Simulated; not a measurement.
# How well the gap of WO3 (P4/nmm) can be computed, part 2 of 3

Wanted: the gap of WO3 (P4/nmm) by functionals, hybrids and G0W0, carried to the basis limit, with what remains uncertain.

Density functionals, hybrids, G0W0, plane waves, PAW. Known limits of the many-body steps: not at the basis limit; no spin-orbit coupling; coarse k mesh.

So far. Step 4 (HSE06): The gap stands +1.23 eV against LDA. Step 5 (PBE0): The gap stands +1.96 eV against LDA.

The database entry behind the starting cell lists a temperature of 1200 K, so it need not match the best structure at ambient conditions.

In doubt: masses and optical values from hybrid runs of this build are listed as unsure (step 11), which bears on the screening that GW takes from such a start.

### Step 6. Dielectric tensor

ε∞ sets how strongly the crystal screens. Perturbation theory gives it with local fields and without a sum over empty bands.

This step: dielectric response by perturbation theory, LDA, plane waves, PAW.

Contents of input.yaml:

```yaml
crystal:
  lattice:
    - [5.3031, 0.0, 0.0]
    - [0.0, 5.3031, 0.0]
    - [0.0, 0.0, 3.9348]
  atoms:
    - { symbol: W, position: [0.5, 0.0, 0.9336] }
    - { symbol: W, position: [0.0, 0.5, 0.0664] }
    - { symbol: O, position: [0.25, 0.75, 0.0] }
    - { symbol: O, position: [0.75, 0.75, 0.0] }
    - { symbol: O, position: [0.75, 0.25, 0.0] }
    - { symbol: O, position: [0.25, 0.25, 0.0] }
    - { symbol: O, position: [0.5, 0.0, 0.494] }
    - { symbol: O, position: [0.0, 0.5, 0.506] }
kpoints:
  mp_grid: { grid: [4, 4, 6] }
hamiltonian:
  xc: lda
scf:
  occupations: { method: fixed }
dielectric: {}
```

The run is started by

```
dft run input.yaml --threads 3 --pin off --max-ram 64512MiB --backend cuda --events-out ev --progress --plain --runs-dir out --devices 1 --max-vram 24GiB  # rebuilt from the run's record
```

Numbers of over 12 decimals in the logs are rounded to 6 here.

Log:

```text
GPUs: using 1 of 1 available (devices: 1).
[...]
GPU FFT provider: cuFFT
GPU libraries: cuBLAS 13.8.1, cuFFT 12.4.0, cuSOLVER 12.3.2
Crystal: 8 atoms, lattice volume = 110.658 Å³
Basis set: ecut = 420 eV, 2141 PW (Γ), exchange–correlation on 72×72×54 points (8 copies of the dense FFT grid, shifted against one another)
Bands: 40, of which v1, the nominal top of the filled ones, is band 32 counted from 1 (31 counted from 0)
Symmetry: 16 space group operations
k-points: 42 of 96 (irreducible under 2 space group operations, time reversal used)
[...]
GPU buffer pool allocated for 34992 grid points (all kernels)
[...]
SCF iter   1: F=—  HF=-23593.504394 eV  |F-HF|=—  |Δ(HF+E_count)|=         —  Δρ=1.93e-2  dr2=4.01e-1  ethr=1.77e-3  ⟨swp⟩=5.0  Hψ=6050  notcnv=0  defer=235
[...]
SCF iter  10: F=-23593.418948 eV  HF=-23593.418948 eV  |F-HF|=2.55e-11  |Δ(HF+E_count)|=   2.65e-9  Δρ=1.55e-7  dr2=2.87e-11  ethr=1.00e-12  ⟨swp⟩=9.1  Hψ=6835  notcnv=0
SCF 1 converged in 10 iterations: F = -23593.418948 eV  dr2 = 2.87e-11
[...]
the response reads at least the filled bands of the reference SCF and the lowest empty band at each k-point, and that SCF's band table does not vouch for those bands. The notice of the band table in this run's record says why
[...]
DFPT response loops at Γ: preconditioner auto → none (the input reference at scf.mixing.eps_inf says where Resta's filter doesn't serve); β = 0.50; Broyden in place of MSR1
[...]
SCF converged after 10 iterations
Free energy (F): -23593.418948 eV
[...]
Internal energy: -23593.418948 eV  (E = F + TS)
E sigma→0 (E₀):  -23593.418948 eV
Fermi energy:    5.829503 eV
[...]
--- Band table (eV; the first three rows and the last of 42) ---
  k-point 0: bands = [... 28 lower, 4.5824, 4.6656, 4.6656, 5.8220, 6.3465, 7.3678, 7.3678, 10.7608, ... 4 higher]
  k-point 1: bands = [... 28 lower, 4.5210, 4.6671, 4.6671, 5.8244, 6.3502, 8.0085, 8.0085, 10.9111, ... 4 higher]
  k-point 2: bands = [... 28 lower, 4.6551, 5.1634, 5.1634, 5.8275, 6.3567, 9.1538, 9.1538, 11.2313, ... 4 higher]
  k-point 41: bands = [... 28 lower, 3.9570, 3.9570, 5.4403, 5.4403, 9.7270, 9.7270, 9.8805, 9.8805, ... 4 higher]
--- Dielectric response (ions clamped): 3 representative field directions + reference, inside a basis on a mesh of 1200 k-points (Σ response iterations 18) ---
  ε∞ (high-frequency dielectric tensor):
        7.736981     0.000000     0.000000
        0.000000     7.736981     0.000000
        0.000000     0.000000     4.582507
  Born effective charges Z* (e; rows j = field, columns β = displacement):
    site 0:
        11.64393   -0.00000   -0.00000
        -0.00000   11.64393    0.00000
         0.00000    0.00000    6.73231
    site 1:
        11.64393   -0.00000   -0.00000
        -0.00000   11.64393    0.00000
[...]
site 2:
[...]
site 3:
[...]
site 4:
[...]
site 5:
[...]
site 6:
[...]
0.00000    0.00000   -4.82069
    site 7:
        -1.20946   -0.00000   -0.00000
        -0.00000   -1.20946    0.00000
         0.00000    0.00000   -4.82069
  Z* charge neutrality: 7.283e-3 e pre-enforcement
  solved inside a basis spanned on kpoints, on 10×10×12 k-points, which do not settle them: ε∞ is read to err by 4.6e-2, Z* by 1.1e-1 e (field_mesh: kpoints solves on kpoints); Z* is corrected for what the basis lacks
```

Wall time 65 s (1 × NVIDIA H100 80GB HBM3 (shared by 3 runs) with 3 threads of AMD EPYC 7R13 (Zen 3), shared host); peak memory 2.6 GiB.

This step gave:

```
stated error of ε∞ : 0.046
```

One over ε∞ averages 0.16, under the quarter of exact exchange in PBE0, which by this rule of thumb may open the gap too far, though a start with so narrow a gap overstates ε∞.

High-frequency dielectric tensor:

```
7.74 0.00 0.00
0.00 7.74 0.00
0.00 0.00 4.58
```

### Step 7. G0W0, 4×4×4 mesh, 163 empty bands, screening to 75 eV

Now the one-shot GW correction: screening in the RPA, then the self-energy of the levels asked for.

This step: G0W0 on LDA, plane waves, PAW.

Edit input.yaml of step 6 so:

```diff
@@ -15,3 +15,3 @@
 kpoints:
-  mp_grid: { grid: [4, 4, 6] }
+  mp_grid: { grid: [4, 4, 4] }
 hamiltonian:
@@ -20,2 +20,7 @@
   occupations: { method: fixed }
-dielectric: {}
+gw:
+  n_empty_bands: 163
+  ecut_chi: 75
+  qp_bands: [v2, c2]
+  qp_kpoints: band_edges
+  screening: { model: contour_deformation }
```

Log:

```text
GPUs: using 1 of 1 available (devices: 1).
[...]
GPU FFT provider: cuFFT
GPU libraries: cuBLAS 13.8.1, cuFFT 12.4.0, cuSOLVER 12.3.2
Crystal: 8 atoms, lattice volume = 110.658 Å³
Basis set: ecut = 420 eV, 2141 PW (Γ)
Bands: 40, of which v1, the nominal top of the filled ones, is band 32 counted from 1 (31 counted from 0)
Symmetry: 16 space group operations
[...]
k-points: 18 of 64
[...]
1    34      8.5945   -16.5338    -3.9737   -21.7934  0.7485     9.9448     9.8803  root
[...]
17    31      5.4428   -26.2231     4.8249   -21.4671  0.7057     5.5116     5.5118  root
    17    32      5.4428   -26.2231     4.8249   -21.4671  0.7057     5.5116     5.5118  root
    17    33      9.7279   -17.1731    -4.4307   -22.9577  0.7267    11.1689    11.0818  root
    17    34      9.7279   -17.1731    -4.4307   -22.9577  0.7267    11.1689    11.0818  root
[key lines of the parts left out:]
SCF converged after 8 iterations
Free energy (F): -23593.404395 eV
Fermi energy:    5.828319 eV
```

Elapsed: 11 s, on 1 × NVIDIA H100 80GB HBM3 (shared by 3 runs) with 3 threads; peak memory 1.3 GiB; 20 s of CPU time.

Numbers from this step:

| Item | Value |
| --- | --- |
| bands summed | 195 |
| RPA ε∞ on this mesh (eigenvalues) | 4.726, 9.309, 9.309 |
| plane waves in the screening matrix | 161 |
| G0W0 gap on the mesh | 1.479 eV |
| k of the valence top | 0, 0, -0.5 |
| k of the conduction bottom | 0, 0, 0 |
| starting gap on the mesh | 0.5165 eV |
| least direct G0W0 gap on the computed points | 1.488 eV |

The gap on the mesh goes from 0.52 eV to 1.48 eV, a correction of +0.96 eV. Between the two edge states, bare exchange in place of the xc potential would open the gap by 9.71 eV, and correlation takes back 8.75 eV.

### Step 8. G0W0, 4×4×4 mesh, 461 empty bands, screening to 150 eV

Bands and screening cutoff are moved together, since each hides the error of the other.

Edit input.yaml of step 7 so:

```diff
@@ -21,4 +21,4 @@
 gw:
-  n_empty_bands: 163
-  ecut_chi: 75
+  n_empty_bands: 461
+  ecut_chi: 150
   qp_bands: [v2, c2]
```

Log:

```text
GPUs: using 1 of 1 available (devices: 1).
[...]
GPU FFT provider: cuFFT
GPU libraries: cuBLAS 13.8.1, cuFFT 12.4.0, cuSOLVER 12.3.2
Crystal: 8 atoms, lattice volume = 110.658 Å³
Basis set: ecut = 420 eV, 2141 PW (Γ)
Bands: 40, of which v1, the nominal top of the filled ones, is band 32 counted from 1 (31 counted from 0)
Symmetry: 16 space group operations
[...]
k-points: 18 of 64
[...]
1    34      8.5945   -16.5338    -4.2865   -21.7934  0.7423     9.5981     9.5675  root
[...]
17    31      5.4428   -26.2231     4.5029   -21.4671  0.6984     5.1878     5.1897  root
    17    32      5.4428   -26.2231     4.5029   -21.4671  0.6984     5.1878     5.1897  root
    17    33      9.7279   -17.1731    -4.7601   -22.9577  0.7197    10.7949    10.7524  root
    17    34      9.7279   -17.1731    -4.7601   -22.9577  0.7197    10.7949    10.7524  root
[key lines of the parts left out:]
SCF converged after 8 iterations
Free energy (F): -23593.404395 eV
Fermi energy:    5.828319 eV
```

Elapsed: 22 s, on 1 × NVIDIA H100 80GB HBM3 (shared by 3 runs) with 3 threads; peak memory 2.1 GiB; 38 s of CPU time.

Numbers from this step:

| Property | Result |
| --- | --- |
| bands summed | 493 |
| RPA ε∞ on this mesh (eigenvalues) | 4.659, 9.237, 9.237 |
| plane waves in the screening matrix | 479 |
| G0W0 gap on the mesh | 1.499 eV |
| k of the valence top | 0, 0, -0.5 |
| k of the conduction bottom | 0, 0, 0 |
| starting gap on the mesh | 0.5165 eV |
| least direct G0W0 gap on the computed points | 1.508 eV |

Against the run with 4×4×4 mesh, 163 empty bands, screening to 75 eV, the gap moves by +0.02 eV.

### Step 9. G0W0, 4×4×4 mesh, 993 empty bands, screening to 250 eV

Edit input.yaml of step 8 so:

```diff
@@ -21,4 +21,4 @@
 gw:
-  n_empty_bands: 461
-  ecut_chi: 150
+  n_empty_bands: 993
+  ecut_chi: 250.0
   qp_bands: [v2, c2]
```

Log:

```text
GPUs: using 1 of 1 available (devices: 1).
[...]
GPU FFT provider: cuFFT
GPU libraries: cuBLAS 13.8.1, cuFFT 12.4.0, cuSOLVER 12.3.2
Crystal: 8 atoms, lattice volume = 110.658 Å³
Basis set: ecut = 420 eV, 2141 PW (Γ)
Bands: 40, of which v1, the nominal top of the filled ones, is band 32 counted from 1 (31 counted from 0)
Symmetry: 16 space group operations
[...]
k-points: 18 of 64
[...]
GPU buffer pool allocated for 34992 grid points (all kernels)
[...]
SCF iter   1: F=—  HF=-23593.489185 eV  |F-HF|=—  |Δ(HF+E_count)|=         —  Δρ=1.90e-2  dr2=3.90e-1  ethr=1.77e-3  ⟨swp⟩=4.8  Hψ=2593  notcnv=0  defer=98
[...]
SCF iter   8: F=-23593.404395 eV  HF=-23593.404395 eV  |F-HF|=4.51e-8  |Δ(HF+E_count)|=   1.31e-6  Δρ=5.96e-6  dr2=4.17e-8  ethr=1.56e-10  ⟨swp⟩=9.3  Hψ=2854  notcnv=0
SCF 1 converged in 8 iterations: F = -23593.404395 eV  dr2 = 4.17e-8
[...]
G₀W₀ screening: q 1/18
[... further progress lines ...]
SCF converged after 8 iterations
Free energy (F): -23593.404395 eV
[...]
Internal energy: -23593.404395 eV  (E = F + TS)
E sigma→0 (E₀):  -23593.404395 eV
Fermi energy:    5.828319 eV
[...]
--- Band table (eV; the first three rows and the last of 18) ---
  k-point 0: bands = [... 28 lower, 4.5814, 4.6645, 4.6645, 5.8208, 6.3448, 7.3671, 7.3671, 10.7594, ... 4 higher]
  k-point 1: bands = [... 28 lower, 4.6465, 4.8331, 4.8331, 5.8251, 6.3518, 8.5945, 8.5945, 11.0510, ... 4 higher]
  k-point 2: bands = [... 28 lower, 4.6568, 5.4699, 5.4699, 5.8283, 6.3579, 9.7023, 9.7023, 11.2276, ... 4 higher]
  k-point 17: bands = [... 28 lower, 3.9565, 3.9565, 5.4428, 5.4428, 9.7279, 9.7279, 9.8790, 9.8790, ... 4 higher]
[...]
0    31      4.6645   -25.8222     4.1831   -21.2424  0.6861     4.2616     4.2679  root
     0    32      5.8208   -26.3442     4.3285   -21.6371  0.6903     5.4379     5.4422  root
     0    33      6.3448   -15.5032    -4.3209   -20.5007  0.7713     7.0316     7.0213  root
     0    34      7.3671   -15.5329    -4.2426   -20.5665  0.7606     8.1737     8.1580  root
     1    31      4.8331   -25.5409     4.3534   -20.7294  0.6867     4.3676     4.3750  root
     1    32      5.8251   -26.3592     4.3344   -21.6459  0.6903     5.4419     5.4463  root
     1    33      6.3518   -15.4867    -4.3292   -20.4930  0.7712     7.0392     7.0289  root
     1    34      8.5945   -16.5338    -4.4483   -21.7934  0.7401     9.4250     9.4057  root
     2    31      5.4699   -26.2379     4.2717   -21.5132  0.6947     5.0105     5.0169  root
     2    32      5.8283   -26.3729     4.3380   -21.6570  0.6902     5.4462     5.4505  root
     2    33      6.3579   -15.4639    -4.3361   -20.4773  0.7712     7.0455     7.0351  root
     2    34      9.7023   -17.2309    -4.9010   -22.9813  0.7175    10.5784    10.5516  root
     3    31      4.6474   -25.3867     4.3328   -20.6730  0.6759     4.2605     4.2666  root
     3    32      5.5433   -26.0667     4.3497   -21.3324  0.6876     5.1537     5.1586  root
     3    33      7.5556   -16.4889    -4.0835   -21.2247  0.7471     8.2186     8.2078  root
     3    34      7.8807   -15.9378    -4.2751   -20.9954  0.7529     8.6794     8.6632  root
     4    31      4.8597   -25.5771     4.3441   -20.7918  0.6856     4.4116     4.4185  root
     4    32      5.5502   -26.0945     4.3616   -21.3480  0.6875     5.1604     5.1653  root
     4    33      7.5500   -16.4296    -4.1005   -21.1840  0.7475     8.2146     8.2038  root
     4    34      8.8439   -16.2728    -4.6225   -21.7096  0.7389     9.6793     9.6582  root
     5    31      5.3993   -26.1778     4.2884   -21.4355  0.6941     4.9389     4.9455  root
     5    32      5.5511   -26.1026     4.3730   -21.3442  0.6873     5.1608     5.1657  root
     5    33      7.5522   -16.4094    -4.1063   -21.1695  0.7475     8.2167     8.2059  root
     5    34      9.8410   -16.9260    -5.0474   -22.8188  0.7171    10.7132    10.6863  root
[...]
15    31      4.3535   -26.0685     4.3930   -21.2175  0.6897     3.8876     3.8955  root
    15    32      4.3535   -26.0685     4.3930   -21.2175  0.6897     3.8876     3.8955  root
    15    33      7.5159   -15.7079    -4.2622   -20.7682  0.7573     8.3303     8.3139  root
    15    34      7.5159   -15.7079    -4.2622   -20.7682  0.7573     8.3303     8.3139  root
    17    31      5.4428   -26.2231     4.2954   -21.4671  0.6945     4.9755     4.9822  root
    17    32      5.4428   -26.2231     4.2954   -21.4671  0.6945     4.9755     4.9822  root
    17    33      9.7279   -17.1731    -4.9329   -22.9577  0.7174    10.6068    10.5795  root
    17    34      9.7279   -17.1731    -4.9329   -22.9577  0.7174    10.6068    10.5795  root
```

Elapsed: 86 s, on 1 × NVIDIA H100 80GB HBM3 (shared by 3 runs) with 3 threads; peak memory 4.7 GiB; 2.8 min of CPU time.

This step gave:

* bands summed: 1025
* RPA ε∞ on this mesh (eigenvalues): 4.645, 9.225, 9.225
* plane waves in the screening matrix: 979
* q-points in the mesh: 64
* G0W0 gap on the mesh: 1.571 eV
* k of the valence top: 0, 0, -0.5
* k of the conduction bottom: 0, 0, 0
* starting gap on the mesh: 0.5165 eV
* Z at the valence top: 0.6902
* Z at the conduction bottom: 0.7713
* least direct G0W0 gap on the computed points: 1.579 eV

Against the run with 4×4×4 mesh, 461 empty bands, screening to 150 eV, the gap moves by +0.07 eV.

Limits: finite bands, cutoff and mesh; no spin-orbit coupling; coarse k mesh. v1 is the top filled band, c1 the lowest empty one. The levels before and after the correction (eV, zero at the valence-band top of each column):

|  | conduction bottom | valence top |
| --- | --- | --- |
| Kohn-Sham | 0.52 | 0.00 |
| G0W0 | 1.57 | 0.00 |

|  | level | occupation | energy (eV) |
| --- | --- | --- | --- |
| Kohn-Sham | Γ v2 | 2 | -1.164 |
| Kohn-Sham | Γ v1 | 2 | -0.008 |
| Kohn-Sham | Γ c1 | 0 | 0.516 |
| Kohn-Sham | Γ c2 | 0 | 1.539 |
| Kohn-Sham | (0 0 -0.5) v2 | 2 | -0.358 |
| Kohn-Sham | (0 0 -0.5) v1 | 2 | 0.000 |
| Kohn-Sham | (0 0 -0.5) c1 | 0 | 0.530 |
| Kohn-Sham | (0 0 -0.5) c2 | 0 | 3.874 |
| G0W0 | Γ v2 | 2 | -1.183 |
| G0W0 | Γ v1 | 2 | -0.008 |
| G0W0 | Γ c1 | 0 | 1.571 |
| G0W0 | Γ c2 | 0 | 2.708 |
| G0W0 | (0 0 -0.5) v2 | 2 | -0.434 |
| G0W0 | (0 0 -0.5) v1 | 2 | 0.000 |
| G0W0 | (0 0 -0.5) c1 | 0 | 1.585 |
| G0W0 | (0 0 -0.5) c2 | 0 | 5.101 |

The parts of the quasiparticle energy at the two band edges (eV; QP = start + Σx + Σc − Vxc):

| run | edge | start | Σx | Σc | Vxc | Z | QP |
| --- | --- | --- | --- | --- | --- | --- | --- |
| 195 bands | valence top | 5.83 | -26.37 | 4.87 | -21.66 | 0.70 | 5.98 |
| 195 bands | conduction bottom | 6.34 | -15.50 | -3.88 | -20.50 | 0.78 | 7.46 |
| 493 bands | valence top | 5.83 | -26.37 | 4.54 | -21.66 | 0.70 | 5.66 |
| 493 bands | conduction bottom | 6.34 | -15.50 | -4.19 | -20.50 | 0.77 | 7.16 |
| 1025 bands | valence top | 5.83 | -26.37 | 4.34 | -21.66 | 0.69 | 5.45 |
| 1025 bands | conduction bottom | 6.34 | -15.50 | -4.32 | -20.50 | 0.77 | 7.02 |

### Step 10. G0W0@LDA, 2×2×4 mesh, 461 empty bands, screening to 150 eV

Only the mesh changes. It samples the long-range screening, which converges on its own terms. Bands and cutoff differ from the step before, so it is read against an earlier run that matches them.

Edit input.yaml of step 9 so:

```diff
@@ -15,3 +15,3 @@
 kpoints:
-  mp_grid: { grid: [4, 4, 4] }
+  mp_grid: { grid: [2, 2, 4] }
 hamiltonian:
@@ -21,4 +21,4 @@
 gw:
-  n_empty_bands: 993
-  ecut_chi: 250.0
+  n_empty_bands: 461
+  ecut_chi: 150
   qp_bands: [v2, c2]
```

Log:

```text
GPUs: using 1 of 1 available (devices: 1).
[...]
GPU FFT provider: cuFFT
GPU libraries: cuBLAS 13.8.1, cuFFT 12.4.0, cuSOLVER 12.3.2
Crystal: 8 atoms, lattice volume = 110.658 Å³
Basis set: ecut = 420 eV, 2141 PW (Γ)
Bands: 40, of which v1, the nominal top of the filled ones, is band 32 counted from 1 (31 counted from 0)
Symmetry: 16 space group operations
[...]
k-points: 9 of 16
[...]
1    34      8.5559   -16.5217    -4.4581   -21.8070  0.7187     9.4195     9.3832  root
[...]
8    31      5.4637   -26.1954     4.5919   -21.4587  0.6793     5.3182     5.3190  root
     8    32      5.4637   -26.1954     4.5919   -21.4587  0.6793     5.3182     5.3190  root
     8    33      9.6874   -17.1851    -4.8942   -22.9671  0.6999    10.6223    10.5751  root
     8    34      9.6874   -17.1851    -4.8942   -22.9671  0.6999    10.6223    10.5751  root
[key lines of the parts left out:]
SCF converged after 8 iterations
Free energy (F): -23593.124944 eV
Fermi energy:    5.913065 eV
```

Wall time 7.2 s (1 × NVIDIA H100 80GB HBM3 (shared by 3 runs) with 3 threads); peak memory 1.6 GiB; 12 s of CPU time.

This step gave:

| Item | Value |
| --- | --- |
| bands summed | 493 |
| RPA ε∞ on this mesh (eigenvalues) | 4.735, 20.54, 20.54 |
| plane waves in the screening matrix | 479 |
| G0W0 gap on the mesh | 1.250 eV |
| k of the valence top | 0, 0, -0.5 |
| k of the conduction bottom | 0, 0, 0 |
| starting gap on the mesh | 0.3768 eV |
| least direct G0W0 gap on the computed points | 1.259 eV |

Against the run with 4×4×4 mesh, 461 empty bands, screening to 150 eV, the gap moves by −0.25 eV, while the start moved by −0.14 eV.

### Step 11. G0W0@HSE06, 4×4×4 mesh, 993 empty bands, screening to 250 eV

One-shot GW remembers its start. Another functional's orbitals and levels show by how much. Bands and cutoff differ from the step before, so it is read against an earlier run that matches them.

This step: G0W0 on HSE06, plane waves, PAW.

Edit input.yaml of step 10 so:

```diff
@@ -15,5 +15,5 @@
 kpoints:
-  mp_grid: { grid: [2, 2, 4] }
+  mp_grid: { grid: [4, 4, 4] }
 hamiltonian:
-  xc: lda
+  xc: hse06
 scf:
@@ -21,4 +21,4 @@
 gw:
-  n_empty_bands: 461
-  ecut_chi: 150
+  n_empty_bands: 993
+  ecut_chi: 250.0
   qp_bands: [v2, c2]
```

Log:

```text
GPUs: using 1 of 1 available (devices: 1).
[...]
GPU FFT provider: cuFFT
GPU libraries: cuBLAS 13.8.1, cuFFT 12.4.0, cuSOLVER 12.3.2
Crystal: 8 atoms, lattice volume = 110.658 Å³
Basis set: ecut = 420 eV, 2141 PW (Γ)
Bands: 40, of which v1, the nominal top of the filled ones, is band 32 counted from 1 (31 counted from 0)
Symmetry: 16 space group operations
[...]
k-points: 18 of 64
[...]
1    33      6.9087   -15.0102    -4.2417   -19.4664  0.8103     7.1236     7.1232  root
     1    34      9.2508   -16.1052    -4.2506   -20.7652  0.7873     9.6623     9.6602  root
[...]
17    31      4.7092   -26.3371     3.9061   -22.4382  0.7447     4.7165     4.7165  root
    17    32      4.7092   -26.3371     3.9061   -22.4382  0.7447     4.7165     4.7165  root
    17    33     10.4862   -16.8339    -4.5987   -21.8654  0.7695    10.9220    10.9190  root
    17    34     10.4862   -16.8339    -4.5987   -21.8654  0.7695    10.9220    10.9190  root
[key lines of the parts left out:]
Free energy (F): -24176.465120 eV
Fermi energy:    5.151105 eV
```

It took 4.4 min on 1 × NVIDIA H100 80GB HBM3 (shared by 3 runs) with 3 threads; peak memory 4.8 GiB; 6.7 min of CPU time.

Numbers from this step:

```yaml
bands_summed: 1025
rpa_eps_infinity_on_this_mesh_eigenvalues: 3.665, 5.299, 5.299
plane_waves_in_the_screening_matrix: 979
g0w0_gap_on_the_mesh: 1.872 eV
k_of_the_valence_top: 0, 0, -0.5
k_of_the_conduction_bottom: 0, 0, 0
starting_gap_on_the_mesh: 1.749 eV
least_direct_g0w0_gap_on_the_computed_points: 1.881 eV
```

Against the run with 4×4×4 mesh, 993 empty bands, screening to 250 eV on LDA, the gap moves by +0.30 eV, while the start moved by +1.23 eV.

[end of part 2 of 3]

[Paths, hosts, dates, memory and timing lines, banners, echoed tables and standing remarks are left out of the program output.]

[Logs are printed without paths, hosts, clocks, repeated set-up lines and the standing remarks that a program may print on its own settings, such as how far it seeks lower states.]

[Runs of the session that timed out or met a known fault of the program may be left out.]

[Cells called generated may have been cut or substituted from an entry of the Crystallography Open Database or the Materials Project.]

[Hosts, paths, dates, database ids (printed as entryN), source tags and the programs' standing remarks are cut or masked in the printed files.]
